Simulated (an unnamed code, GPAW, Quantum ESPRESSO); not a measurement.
# The valence band of GaS as photoemission sees it, part 3 of 3

Wanted: projected DOS of GaS, weighted into photoemission and X-ray emission spectra, at several levels of theory.

unnamed code, Quantum ESPRESSO 7.5 and GPAW 26.7.0; DFT, PBEsol, plane-wave PAW, default files, scalar-relativistic (the session's first sound run).

So far. Step 5 (Quantum ESPRESSO: self-consistent run): At this level the gap is 1.47 eV on the k-mesh of the self-consistent run, which can miss the band edges. Step 8 (Quantum ESPRESSO: bands): The path shows an indirect gap of 1.47 eV (valence top at Γ, conduction bottom at M). The least direct gap is 1.53 eV.

### 9. GPAW, plane waves

This step: DFT, PBEsol, PAW datasets of GPAW, plane waves, scalar-relativistic (GPAW 26.7.0).

GPAW, with its own PAW datasets and plane waves, is a further check on the main run's cell.

run.py

```python
import json
import numpy as np
from ase import Atoms
from ase.parallel import paropen
from gpaw import GPAW, PW, FermiDirac, Mixer, MixerDif, setup_paths

setup_paths.insert(0, '.')
atoms = Atoms(['Ga', 'Ga', 'Ga', 'Ga', 'S', 'S', 'S', 'S'],
              cell=[[3.585, 0.0, 0.0], [-1.7925, 3.104701, 0.0], [0.0, 0.0, 15.5]],
              scaled_positions=[[0.666667, 0.333333, 0.83], [0.333333, 0.666667, 0.33], [0.666667, 0.333333, 0.67], [0.333333, 0.666667, 0.17], [0.666667, 0.333333, 0.4], [0.333333, 0.666667, 0.9], [0.666667, 0.333333, 0.1], [0.333333, 0.666667, 0.6]],
              pbc=(True, True, True))
params = dict(mode=PW(420),
              xc='PBEsol',
              kpts={'size': (6, 6, 2), 'gamma': True},
              occupations=FermiDirac(0.02),
              nbands=-20,
              maxiter=200,
              txt='gs.txt')
atoms.calc = calc = GPAW(**params)
atoms.get_potential_energy()
ef = calc.get_fermi_level()
nk, ns = len(calc.get_ibz_k_points()), calc.get_number_of_spins()
out = dict(free=atoms.get_potential_energy(force_consistent=True), ef=ef, nel=calc.get_number_of_electrons(), cell=atoms.cell[:], frac=atoms.get_scaled_positions(wrap=False),
           eig=[[calc.get_eigenvalues(k, s) for k in range(nk)] for s in range(ns)], forces=atoms.get_forces(apply_constraint=False))
dense = calc.fixed_density(kpts={'size': (12, 12, 4), 'gamma': True}, txt='dos.txt')
out['eig_dense'] = [[dense.get_eigenvalues(k, s) for k in range(len(dense.get_ibz_k_points()))] for s in range(ns)]
dos = dense.dos(shift_fermi_level=False)
e = ef + np.arange(-28, 12, 0.05)
out['e'], out['dos'] = e - ef, dos.raw_dos(e, width=0.1)
kpts = [[0.0, 0.0, 0.0], [0.05, 0.0, 0.0], [0.1, 0.0, 0.0], [0.15, 0.0, 0.0], ..., [0.333333, 0.333333, 0.0]]  # list cut here
bands = calc.fixed_density(kpts=kpts, symmetry='off', txt='bands.txt', convergence={'bands': -5})
out['band_e'] = [[bands.get_eigenvalues(k, s) for k in range(len(kpts))] for s in range(ns)]
with paropen('out.json', 'w') as f:
    json.dump(out, f, default=lambda a: a.tolist())
```

Launch:

```
> gpaw-setup -f PBEsol Ga > setup.log
> gpaw-setup -f PBEsol S > setup.log
> OMP_NUM_THREADS=1 mpirun -n 4 gpaw python run.py > run.log
```

This step gave:

| Quantity | Value |
| --- | --- |
| free energy | -35.90 eV |
| Fermi energy | 4.991 eV |
| gap on the path | 1.452 eV |
| least direct gap on the path | 1.558 eV |
| gap from the DOS mesh | 1.452 eV |

The electronic bands at the labelled points (eV, zero at the valence-band maximum; v1 is the highest filled band, c1 the lowest empty one):

| point | v4 | v3 | v2 | v1 | c1 | c2 | c3 | c4 |
| --- | --- | --- | --- | --- | --- | --- | --- | --- |
| Γ | -1.51 | -1.46 | -1.46 | 0.00 | 1.56 | 2.27 | 2.72 | 2.93 |
| halfway | -2.28 | -2.11 | -1.02 | -0.59 | 2.25 | 2.69 | 2.71 | 2.82 |
| M | -2.63 | -2.39 | -2.23 | -1.66 | 1.45 | 1.60 | 1.95 | 2.30 |
| halfway | -2.72 | -2.27 | -2.17 | -1.65 | 2.16 | 2.18 | 2.43 | 3.07 |
| K | -2.39 | -2.39 | -1.96 | -1.96 | 1.65 | 2.20 | 3.15 | 3.15 |
| halfway | -2.72 | -2.35 | -0.96 | -0.77 | 2.87 | 3.11 | 3.13 | 3.33 |
| Γ | -1.51 | -1.46 | -1.46 | 0.00 | 1.56 | 2.27 | 2.72 | 2.93 |
| halfway | -1.47 | -1.47 | -1.27 | -0.24 | 1.73 | 2.21 | 2.74 | 2.89 |
| A | -1.49 | -1.49 | -0.76 | -0.76 | 2.01 | 2.01 | 2.80 | 2.80 |
| halfway | -2.16 | -2.16 | -0.75 | -0.75 | 2.41 | 2.41 | 2.79 | 2.79 |
| L | -2.61 | -2.61 | -1.94 | -1.94 | 1.67 | 1.67 | 1.97 | 1.97 |
| halfway | -2.46 | -2.46 | -1.86 | -1.86 | 2.17 | 2.17 | 2.70 | 2.70 |
| H | -2.57 | -2.57 | -1.84 | -1.84 | 1.89 | 1.89 | 3.03 | 3.03 |
| halfway | -2.78 | -2.78 | -0.83 | -0.83 | 2.99 | 2.99 | 3.23 | 3.23 |
| A | -1.49 | -1.49 | -0.76 | -0.76 | 2.01 | 2.01 | 2.80 | 2.80 |
| jump to L | -2.61 | -2.61 | -1.94 | -1.94 | 1.67 | 1.67 | 1.97 | 1.97 |
| halfway | -2.65 | -2.45 | -2.14 | -1.74 | 1.50 | 1.73 | 1.86 | 2.20 |
| M | -2.63 | -2.39 | -2.23 | -1.66 | 1.45 | 1.60 | 1.95 | 2.30 |
| jump to H | -2.57 | -2.57 | -1.84 | -1.84 | 1.89 | 1.89 | 3.03 | 3.03 |
| halfway | -2.48 | -2.48 | -1.89 | -1.89 | 1.72 | 2.10 | 3.08 | 3.08 |
| K | -2.39 | -2.39 | -1.96 | -1.96 | 1.65 | 2.20 | 3.15 | 3.15 |

The DOS has structure finer than the step of the table below, so its rows give means over 0.5 eV, whole bins alone (the curve runs from -15.5 to 7.22 eV). Peaks (eV: height): -12.68: 8.96, -6.58: 8.81, -4.28: 6.65, -2.48: 8.31, 2.22: 6.17, 2.92: 6.68, 5.02: 11.5.

Table of DOS by E, zero at the valence-band maximum; means over each step:

E (eV), DOS (states/eV/cell) and a bar:
```
    -15.0        0.0 
    -14.5        0.1 
    -14.0        2.0 #######
    -13.5        3.4 ###########
    -13.0        5.4 ##################
    -12.5        5.1 #################
    -12.0        0.0 
    -11.5        0.0 
    -11.0        0.0 
    -10.5        0.0 
    -10.0        0.0 
     -9.5        0.0 
     -9.0        0.0 
     -8.5        0.0 
     -8.0        0.0 
     -7.5        2.5 ########
     -7.0        3.2 ###########
     -6.5        5.7 ###################
     -6.0        1.4 #####
     -5.5        0.9 ###
     -5.0        1.1 ####
     -4.5        4.2 ##############
     -4.0        5.2 #################
     -3.5        4.9 ################
     -3.0        7.2 ########################
     -2.5        7.7 #########################
     -2.0        4.9 ################
     -1.5        3.2 ###########
     -1.0        2.6 #########
     -0.5        1.1 ####
      0.0        0.2 #
      0.5        0.0 
      1.0        0.0 
      1.5        0.6 ##
      2.0        3.7 ############
      2.5        5.0 #################
      3.0        5.7 ###################
      3.5        1.3 ####
      4.0        4.4 ##############
      4.5        6.4 #####################
      5.0        9.1 ##############################
      5.5        3.1 ##########
      6.0        2.6 #########
      6.5        3.1 ##########
```

### 10. GPAW with atomic orbitals

This step: DFT, PBEsol, PAW datasets of GPAW, numerical atomic orbitals (LCAO), scalar-relativistic (GPAW 26.7.0).

An atomic-orbital basis pays off in large cells; this run shows what it costs in accuracy.

run.py: that of step 9 with these lines changed.

```diff
@@ -11,3 +11,3 @@
               pbc=(True, True, True))
-params = dict(mode=PW(420),
+params = dict(mode='lcao',
               xc='PBEsol',
@@ -17,3 +17,5 @@
               maxiter=200,
-              txt='gs.txt')
+              txt='gs.txt',
+              basis='dzp',
+              h=0.2)
 atoms.calc = calc = GPAW(**params)
@@ -30,3 +32,3 @@
 kpts = [[0.0, 0.0, 0.0], [0.05, 0.0, 0.0], [0.1, 0.0, 0.0], [0.15, 0.0, 0.0], ..., [0.333333, 0.333333, 0.0]]  # list cut here
-bands = calc.fixed_density(kpts=kpts, symmetry='off', txt='bands.txt', convergence={'bands': -5})
+bands = calc.fixed_density(kpts=kpts, symmetry='off', txt='bands.txt')
 out['band_e'] = [[bands.get_eigenvalues(k, s) for k in range(len(kpts))] for s in range(ns)]
```

Numbers from this step:

| Quantity | Value |
| --- | --- |
| free energy | -34.30 eV |
| Fermi energy | 5.092 eV |
| gap on the path | 1.477 eV |
| least direct gap on the path | 1.528 eV |
| gap from the DOS mesh | 1.477 eV |

Electronic bands along the path, in eV, zero at the valence-band maximum; v1 is the highest filled band, c1 the lowest empty one:

| point | v4 | v3 | v2 | v1 | c1 | c2 | c3 | c4 |
| --- | --- | --- | --- | --- | --- | --- | --- | --- |
| Γ | -1.52 | -1.52 | -1.50 | 0.00 | 1.53 | 2.27 | 2.76 | 3.05 |
| halfway | -2.35 | -2.18 | -1.01 | -0.60 | 2.27 | 2.73 | 2.74 | 2.83 |
| M | -2.71 | -2.41 | -2.23 | -1.65 | 1.48 | 1.60 | 1.98 | 2.31 |
| halfway | -2.74 | -2.28 | -2.21 | -1.67 | 2.20 | 2.28 | 2.45 | 3.09 |
| K | -2.40 | -2.40 | -2.01 | -2.01 | 1.86 | 2.28 | 3.19 | 3.19 |
| halfway | -2.80 | -2.37 | -0.96 | -0.78 | 2.90 | 3.11 | 3.17 | 3.33 |
| Γ | -1.52 | -1.52 | -1.50 | 0.00 | 1.53 | 2.27 | 2.76 | 3.05 |
| halfway | -1.53 | -1.53 | -1.26 | -0.25 | 1.70 | 2.20 | 2.79 | 2.99 |
| A | -1.55 | -1.55 | -0.76 | -0.76 | 2.00 | 2.00 | 2.87 | 2.87 |
| halfway | -2.23 | -2.23 | -0.75 | -0.75 | 2.43 | 2.43 | 2.82 | 2.82 |
| L | -2.62 | -2.62 | -1.94 | -1.94 | 1.68 | 1.68 | 1.98 | 1.98 |
| halfway | -2.48 | -2.48 | -1.89 | -1.89 | 2.23 | 2.23 | 2.74 | 2.74 |
| H | -2.60 | -2.60 | -1.88 | -1.88 | 2.03 | 2.03 | 3.08 | 3.08 |
| halfway | -2.84 | -2.84 | -0.84 | -0.84 | 3.02 | 3.02 | 3.24 | 3.24 |
| A | -1.55 | -1.55 | -0.76 | -0.76 | 2.00 | 2.00 | 2.87 | 2.87 |
| jump to L | -2.62 | -2.62 | -1.94 | -1.94 | 1.68 | 1.68 | 1.98 | 1.98 |
| halfway | -2.73 | -2.47 | -2.15 | -1.74 | 1.52 | 1.73 | 1.89 | 2.21 |
| M | -2.71 | -2.41 | -2.23 | -1.65 | 1.48 | 1.60 | 1.98 | 2.31 |
| jump to H | -2.60 | -2.60 | -1.88 | -1.88 | 2.03 | 2.03 | 3.08 | 3.08 |
| halfway | -2.50 | -2.50 | -1.94 | -1.94 | 1.90 | 2.19 | 3.13 | 3.13 |
| K | -2.40 | -2.40 | -2.01 | -2.01 | 1.86 | 2.28 | 3.19 | 3.19 |

The DOS has structure finer than the step of the table below, so its rows give means over 1 eV, whole bins alone (the curve runs from -15.6 to 7.85 eV). Peaks (eV: height): -12.8: 8.65, -6.7: 9, -4.3: 6.44, -2.5: 8.23, 3.0: 6.71, 4.5: 6.71, 5.2: 11.4.

DOS against E, zero at the valence-band maximum; means over each step:

| E (eV) | DOS (states/eV/cell) |
| --- | --- |
| -15 | 0.00213 |
| -14 | 2.09 |
| -13 | 5.58 |
| -12 | 0.324 |
| -11 | 0 |
| -10 | 0 |
| -9 | 0 |
| -8 | 0.626 |
| -7 | 4.54 |
| -6 | 1.47 |
| -5 | 1.79 |
| -4 | 5.08 |
| -3 | 6.86 |
| -2 | 5.13 |
| -1 | 2.19 |
| 0 | 0.310 |
| 1 | 0.0392 |
| 2 | 3.21 |
| 3 | 4.59 |
| 4 | 2.74 |
| 5 | 7.58 |
| 6 | 2.71 |
| 7 | 3.22 |

### 11. One cell, several programs

Each program ran the same cell and functional with its own potentials and basis. Levels are from each run's zero of energy. The LCAO run uses a double-zeta polarised basis, which isn't converged: its levels can miss those of plane waves by tenths of an eV or more, filled ones included.

| quantity | unnamed code | QE | GPAW | GPAW LCAO |
| --- | --- | --- | --- | --- |
| gap on the path (eV) | 1.46 | 1.47 | 1.45 | 1.48 |

### 12. Outcome

| Quantity | Value |
| --- | --- |
| least gap on the mesh and the path | 1.46 eV |
| strongest listed peak within 13 eV of the zero, at 1486.7 eV | 12.4 eV binding, mostly S 3s |
| strongest listed peak within 13 eV of the zero, at 21.2 eV | 2.5 eV binding, mostly S 3p |
| PBEsol (13 s on 4 threads) | gap 1.46 eV, highest Al Kα peak within 13 eV at 12.4 eV (S 3s) |
| spin–orbit (2.6 min on 4 threads) | gap 1.46 eV, highest Al Kα peak within 13 eV at 2.5 eV (S 3p) |
| LDA (12 s on 4 threads) | gap 1.40 eV, highest Al Kα peak within 13 eV at 6.7 eV (Ga 4s) |
| qe | gap 1.47 eV, highest Al Kα peak within 13 eV at 6.7 eV (Ga 4s) |

In words: GaS is an insulator or semiconductor at the base level (gap 1.46 eV), and its valence spectrum changes with photon energy as the shells' cross sections do. At 21.2 eV the valence spectrum has its highest listed peaks within 10.8 eV at 1.0 eV (S 3p), 2.5 eV (S 3p), 4.2 eV (S 3p) and 6.6 eV (S 3p). At 1486.7 eV the valence spectrum has its highest listed peaks within 13 eV at 2.5 eV (S 3p), 4.2 eV (S 3p), 6.6 eV (mixed, Ga 4s leading), 7.3 eV (Ga 4s) and 12.4 eV (S 3s), and the deeper Ga 3d line at 14.8 eV is higher still (without the spin–orbit splitting that a measurement shows). The shell named is the one with most of the intensity, cross sections included, not always the one with most states there. In the main run, from 1486.7 eV towards hard X-rays the S 3s share grows by 22 points, as its cross section falls more slowly with photon energy than those of the shells it gains on. With spin-orbit coupling on, the gap on the path stays within 0.02 eV. With LDA, the gap on the path moves from 1.46 to 1.40 eV. The plane-wave programs agree on the gap on the path to 0.01 eV. At 21.2 eV the area is led by S 3p (91 %), at 5414.7 eV by Ga 3d (38 %), a shell that the model's window at 21.2 eV leaves out. These are Kohn–Sham levels; self-energy shifts and satellites are missing. Semilocal functionals underbind filled localised shells, so the Ga 3d peak should lie deeper in a measurement, and spin–orbit coupling splits d and f lines of heavy atoms. Each run has its own recipe for the spectra (widths, photon energies, in some runs the light), so peak heights and places can differ between runs for that reason too. Semilocal Kohn–Sham gaps are too small as a rule.

Comparison with the measured values:

| quantity | measured | PBEsol | PBEsol spin-orbit | LDA | PBEsol ultrasoft GBRV, Quantum ESPRESSO | PBEsol, GPAW |
| --- | --- | --- | --- | --- | --- | --- |
| band gap (least gap) (eV) | 2.58 | 1.46 (-1.12 eV) | 1.46 (-1.12 eV) | 1.40 (-1.18 eV) | 1.47 (-1.11 eV) | 1.45 (-1.13 eV) |

Cost of the run behind each value, in core time: PBEsol 52 s, PBEsol spin-orbit 10 min, LDA 50 s.

Measured values from pmc:11054839 (2024).

How well it matches: The band gap is off by -1.12 eV at PBEsol: a clear miss. Local and semilocal functionals usually give gaps below the measured ones. An optical gap can lie under the band gap by the exciton's binding. Zero-point and thermal motion shift the measured gap. No cell relaxation is part of this session.

[Logs are printed without paths, hosts, clocks, repeated set-up lines and the standing remarks that a program may print on its own settings, such as how far it seeks lower states.]

[Hosts, paths, dates, database ids (printed as entryN), source tags and the programs' standing remarks are cut or masked in the printed files.]

[Maps of the electrostatic potential energy from the unnamed code leave out the sawtooth potential of an applied field or a dipole correction, so their vacuum need not be flat; work functions include it.]

[Peak lists hold at most the 14 tallest peaks of each spectrum; further lines can be left out.]
